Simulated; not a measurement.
# The substitutional impurity Sb_F in MgF2 (P4_2/mnm) at charge 0, part 2 of 2

Aim: the structure, spin and electronic states of Sb_F in MgF2 (P4_2/mnm) with charge 0. The model is a cell of 72 host atoms with 1 F taken out and 1 Sb put in.

Plane-wave PAW DFT, PBEsol; relaxation and single points of a defect supercell.

So far. Step 2 (Geometry, PBEsol): Among the atoms that came to bonding distance: F27–Sb28 2.20 Å (from 2.82).

## (3) Levels and charges at this geometry

Level of this step: plane-wave PAW DFT, PBEsol; single point of a neutral defect supercell on the structure relaxed with PBEsol; PAW set soft_1.

Defect states can disperse in a cell of this size, so the energy is taken again at a 2×2×2 shifted mesh, on the relaxed structure. This run also reports how far each state near the gap is spread.

The sampling is now a 2×2×2 shifted mesh.

q0.point/input.yaml reads:

```yaml
crystal:
  checkpoint: "../q0.relax.run"
  host: checkpoint
basis:
  ecutwfc: 420
  xc_grid: 2
hamiltonian:
  xc: pbesol
  pseudopotentials: { kind: paw, paw: { folder: soft_1 }, xc_functional: pbe }
kpoints:
  mp_grid: { grid: [2, 2, 2], shift: [0.5, 0.5, 0.5] }
scf:
  occupations: { method: fermi_dirac, width: 0.01 }
  max_iter: 100
output:
  forces: true
  eigenvalues: true
  charged_corrections:
    epsilon: [2.03, 2.03, 2.06]
    static_epsilon: [5.73, 5.73, 4.84]
    defect_position: [0.401731, 0.598269, 0.5]
  eigenstates: { localisation: true }
  populations: true
  band_densities: [{ bands: [v1, v1] }, { bands: [c1, c1] }]
  write_density: true
  write_potential: true
  volumetric_format: npy
  elf: true
checkpoint:
  read: "../q0.relax.run"
  write: "../q0.point.run"
  compress: false
  write_wavefunctions: false
  write_every: 100000
```

Launch:

```console
> dft run input.yaml --threads 4 --pin off --max-ram 15073MiB --backend cpu --events-out ev --progress --plain --runs-dir out
```

Numbers of over 12 decimals in the logs are rounded to 6 here.

The program printed:

```text
[...]
crystal.checkpoint: the structure is that of <dir>, a `relax` run, at its step 39: its result, under pbesol at a charge of 0 e; 72 atoms read, 0 with a starting moment; crystal.structure_sha256 for this input is
[...]
Crystal: 72 atoms, lattice volume = 791.292 Å³
Basis set: ecut = 420 eV, 15483 PW (Γ), exchange–correlation on 128×128×128 points (8 copies of the dense FFT grid, shifted against one another)
Bands: 364, of which v1, the nominal top of the filled ones, is band 292 counted from 1 (291 counted from 0)
Symmetry: 1 space group operations
[...]
k-points: 4 of 8 (time reversal used)
[...]
SCF iter   4: F=-90029.967688 eV  HF=-90029.967688 eV  |F-HF|=2.18e-8  |Δ(HF+E_count)|=   2.35e-7  Δρ=3.30e-6  dr2=8.38e-8  ethr=1.71e-11  ⟨swp⟩=11.5  Hψ=11662  notcnv=0
SCF 1 converged in 4 iterations: F = -90029.967688 eV  dr2 = 8.38e-8
[...]
SCF converged after 4 iterations
Free energy (F): -90029.967688 eV
[...]
Internal energy: -90029.967688 eV  (E = F + TS)
E sigma→0 (E₀):  -90029.967688 eV
Fermi energy:    7.572871 eV
[...]
--- Forces (eV/Å), atoms counted from 1 ---
  atom   1  Mg     0.00211923     0.00424742    -0.00402688
  atom   2  Mg     0.00053977     0.00191070     0.00490902
  [... 6 atoms left out ...]
  atom   9  F      0.00327744    -0.00087350    -0.00086876
  [... 5 atoms left out ...]
  atom  15  F     -0.00086657    -0.00084615    -0.00056615
  [... 9 atoms left out ...]
  atom  25  Mg    -0.00032104    -0.00230528     0.00961294
  [... 1 atom left out ...]
  atom  27  F     -0.00020918     0.00317550    -0.00267633
  atom  28  Sb    -0.01263160     0.02272917     0.01324939
  [... 5 atoms left out ...]
  atom  34  F      0.00665470    -0.00853958     0.00840022
  [... 13 atoms left out ...]
  atom  48  F      0.00099559     0.00003072     0.00033657
  [... 13 atoms left out ...]
  atom  62  Mg    -0.00392874    -0.00133350    -0.00457100
  [... 2 atoms left out ...]
  atom  65  F     -0.00412044    -0.00657068     0.00363353
  [... 2 atoms left out ...]
  atom  68  Mg    -0.00159568     0.00201894     0.00633758
  [... 4 atoms left out ...]
  max |Σ_I F_I| component: 9.40e-5 eV/Å
--- Band table (eV) ---
[...]
[... further k-points left out ...]
--- Löwdin populations: 72 sites ---
  site symbol       q [e]
     0     Mg      8.3445
     1     Mg      8.3444
  [... 6 atoms left out ...]
     8      F      7.7774
  [... 5 atoms left out ...]
    14      F      7.7742
  [... 9 atoms left out ...]
    24     Mg      8.4373
  [... 1 atom left out ...]
    26      F      7.6402
    27     Sb     15.6352
  [... 5 atoms left out ...]
    33      F      7.7488
  [... 13 atoms left out ...]
    47      F      7.7776
  [... 13 atoms left out ...]
    61     Mg      8.4182
  [... 2 atoms left out ...]
    64      F      7.7702
  [... 2 atoms left out ...]
    67     Mg      8.3857
  [... 4 atoms left out ...]
  spilling = 0.004377 (of n_electrons = 584.000000)
--- Band densities, each state counted as filled ---
  window                                       electrons  max residual (eV)  cut levels
  bands: [v1, v1]                               2.000000             1.2e-9           0
  bands: [c1, c1]                               2.000000             1.9e-4           0
```

The job ended after 73 s (4 threads of Intel Xeon Platinum 8175M at 2.50GHz (Skylake/Cascade Lake), shared host; peak memory 5 GiB).

Reading the cycles: dr2 is the Hartree energy of the density residual (eV), the measure of convergence; HF is the Harris–Foulkes estimate of the energy, which meets the free energy F at convergence.

Under PBEsol at a 2×2×2 shifted mesh the largest force component on this structure is 0.02 eV/Å.

From eigenstates.tsv, first k-point; energies on the run's zero. The participation number counts the atoms that a state is spread over, of 72; bands count from 0.

| spin | band | energy (eV) | occupation | participation | largest share on | share |
| --- | --- | --- | --- | --- | --- | --- |
| both | 286 | 2.493 | 2.00 | 25.3 | F60 | 0.12 |
| both | 287 | 2.602 | 2.00 | 6.0 | F33 | 0.33 |
| both | 288 | 3.027 | 2.00 | 2.1 | F33 | 0.67 |
| both | 289 | 3.221 | 2.00 | 2.6 | F33 | 0.56 |
| both | 290 | 6.729 | 2.00 | 3.9 | Sb28 | 0.48 |
| both | 291 | 6.953 | 2.00 | 3.7 | Sb28 | 0.50 |
| both | 292 | 8.194 | 0.00 | 4.1 | Sb28 | 0.46 |
| both | 293 | 10.276 | 0.00 | 65.9 | F64 | 0.03 |
| both | 294 | 11.399 | 0.00 | 54.2 | F64 | 0.03 |
| both | 295 | 11.462 | 0.00 | 54.3 | F12 | 0.05 |
| both | 296 | 11.598 | 0.00 | 57.6 | F51 | 0.04 |

Under PBEsol at the first k-point of a 2×2×2 shifted mesh, the highest filled state is spread over 4 of 72 atoms, and the lowest empty one, 1.24 eV above it, is spread over 4 of 72 atoms.

Löwdin populations of the atoms near the centre, and their excess over far atoms of the same element, which can also hold differences between inequivalent host sites (the log counts sites from 0):

| atom | distance from the centre (Å) | electrons | excess |
| --- | --- | --- | --- |
| Sb28 | 1.13 | 15.635 | - |
| Mg62 | 2.10 | 8.418 | 0.073 |
| Mg68 | 2.18 | 8.386 | 0.041 |
| F48 | 2.66 | 7.778 | 0.002 |
| F15 | 2.79 | 7.774 | -0.002 |
| Mg25 | 2.85 | 8.437 | 0.092 |
| F9 | 2.86 | 7.777 | 0.001 |
| F27 | 2.86 | 7.640 | -0.136 |

Smooth density of the highest filled band in the ab plane at fractional z = 0.500, through the centre, with atoms of Mg and F and Sb within 0.45 Å of it.

Ten steps, logarithmic in the rise over the least value, from '0' (0.00 Å⁻³) to '9' (0.29 Å⁻³), each cell a mean:
```
00000001122321155752100000
01120012345553289632100000
01110013467765257400000000
00000024678987521100000000
00000013678998642100000000
00100001347777643100000000
00100233258645432100000000
00001356678611111000000000
00012456787764200000000000
00012456788875310000000000
00012345677765420000000000
00001234566664310000000000
00110123445543121000000000
00341011233321363000000000
01221001111110464210000000
01100000000000114210000000
00000000000000001110000000
00000000000000000000000000
00000000001000000000000000
00000000011100000000000000
00000000013200000000000000
00000000015310000000001100
00000000024310001111000000
00000000000000002432100000
```
Columns run along a (9.3 Å), rows up along b (9.3 Å). Atoms in or near the plane, at fractional coordinates: Mg at (0.25, 0.25), F at (0.40, 0.10), F at (0.10, 0.41), Mg at (0.12, 0.71), Sb at (0.40, 0.72), F at (0.09, 0.91), Mg at (0.74, 0.24), F at (0.90, 0.10), F at (0.60, 0.39), Mg at (0.74, 0.75), F at (0.92, 0.61), F at (0.64, 0.94).

Smooth density of the lowest empty band in the ab plane at fractional z = 0.500, through the centre, with atoms of Mg and F and Sb within 0.45 Å of it.

Ten steps, logarithmic in the rise over the least value, from '_' (0.00 Å⁻³) to '@' (0.12 Å⁻³), each cell a mean:
```
::::::::::::::::::--------::::--==**==::::::::::::::
::----==::::::--====++++==--::**##++--::::::::::::::
::::--==::::--==++********++----++--::::::::::::::::
::::::::::--==++**##%%%%##**==::::::::::::::::::::::
::::::::::--==**##%%%%%%%%##**==--::::::::::::::::::
::::::::::--==****##@@%%####**==--::::::::::::::::::
::::::::::--====--**@@%%++**++==--::::::::::::::::::
::::::::::::::::____##++..==----::::::::::::::::::::
::::::::::::::::::::::..::::::::::..::::::::::::::::
::::::::::::::::--========--::::::::::::::::::::::::
::::::::::::::----========----::::::::::::::::::::::
::::::::::::::::--========--::::::::::::::::::::::::
::::::::::::::::::--------::::::::::::::::::::::::::
::::::::::::::::::::::--::::--==::::::::::::::::::::
::::::::::::::::::::::::::::--++--::::::::::::::::::
::::::::::::::::::::::::::::::::::::::::::::::::::::
::::::::::::::::::::::::::::::::::::::::::::::::::::
::::::::::::::::::::::::::::::::::::::::::::::::::::
::::::::::::::::::::::::::::::::::::::::::::::::::::
::::::::::::::::::::::::::::::::::::::::::::::::::::
::::::::::::::::::::----::::::::::::::::::::::::::::
::::::::::::::::::::++--::::::::::::::::::::::::::::
::::::::::::::::::::==--::::::::::::::::::::::::::::
::::::::::::::::::::::::::::::::::----::::::::::::::
```
Columns run along a (9.3 Å), rows up along b (9.3 Å). Atoms in or near the plane, at fractional coordinates: Mg at (0.25, 0.25), F at (0.40, 0.10), F at (0.10, 0.41), Mg at (0.12, 0.71), Sb at (0.40, 0.72), F at (0.09, 0.91), Mg at (0.74, 0.24), F at (0.90, 0.10), F at (0.60, 0.39), Mg at (0.74, 0.75), F at (0.92, 0.61), F at (0.64, 0.94).

ELF in the ab plane at fractional z = 0.500, through the centre, with atoms of Mg and F and Sb within 0.45 Å of it. It is the smooth field of the valence electrons, not physical close to the nuclei.

Ten even steps from '0' (0.01) to '9' (0.85), each cell a mean:
```
59997300011101698895000101
88689400001101697895000003
88798301345531389983000003
68985125666674136520000001
12210168643467411123300000
01332188520136840131320000
02213188410026850133311454
31333189520136840011116998
71121189743468720000059879
72000168877899510000059878
41000025789996200000037998
12553001357742133100013663
37997300011112688630000110
79789610000016988951000002
79789500000027967961000002
58997100000016999830000001
24651233100002677312200000
00000312200000121132310000
00000323213310000132311442
20000021268862000023227987
40000001698985000000179889
50000003896795000000289679
20000002799983023310169997
14653000367730379972026762
```
Columns run along a (9.3 Å), rows up along b (9.3 Å). Atoms in or near the plane, at fractional coordinates: Mg at (0.25, 0.25), F at (0.40, 0.10), F at (0.10, 0.41), Mg at (0.12, 0.71), Sb at (0.40, 0.72), F at (0.09, 0.91), Mg at (0.74, 0.24), F at (0.90, 0.10), F at (0.60, 0.39), Mg at (0.74, 0.75), F at (0.92, 0.61), F at (0.64, 0.94).

## (4) Outcome

| Item | Value |
| --- | --- |
| charge | 0 |
| total moment | none, the run has no spin polarisation |
| energy over the lowest state of this charge, uncorrected | 0.08 eV |
| energy gained in the first finished relaxation of this state as set up | 9.41 eV, from the randomly displaced start |
| largest displacement from the ideal sites | 1.28 Å |
| neighbours of Sb28 | F 2.20, Mg 2.64, F 2.78, Mg 2.86, Mg 2.88, F 2.96, F 2.99 Å |
| move of Sb28 off its site | 1.13 Å |
| highest filled state at the first k-point | spread over 4 of 72 atoms |
| lowest empty state at the first k-point | 1.24 eV above it, spread over 4 of 72 atoms |

At charge 0 the cell relaxes by 9.41 eV from its start (a figure that depends in part on that start) in its first finished relaxation; after the last one (PBEsol) atoms stand up to 1.28 Å from the ideal sites; at the first k-point the highest filled state is spread over 4 of 72 atoms and the lowest empty one lies 1.24 eV above it. Another run of this charge, with another spin or start, lies 0.08 eV lower under PBEsol at a 2×2×2 shifted mesh, a margin that sampling or further relaxation can turn. The energy fell by 9.405 eV from the randomly displaced start; against the sites as typed, Mg25 ends farthest off, by 1.28 Å, once the mean shift is taken out. Sb28 ends 1.13 Å from where it was put, so the defect's name tells the start alone. What this leaves open: PBEsol makes the gap too small and tends to spread out bound carriers; spin–orbit coupling, which can matter with heavy atoms, is left out.

[Logs are printed without paths, hosts, clocks, repeated set-up lines and the standing remarks that a program may print on its own settings, such as how far it seeks lower states.]

[Hosts, paths, dates, database ids (printed as entryN), source tags and the programs' standing remarks are cut or masked in the printed files.]

[A defect's name tells the site on which it was built; relaxed atoms can leave that site.]

[For some hosts the program warned that the k-mesh of the response run may be too coarse for force constants and the static dielectric constant; such warnings are not shown here.]
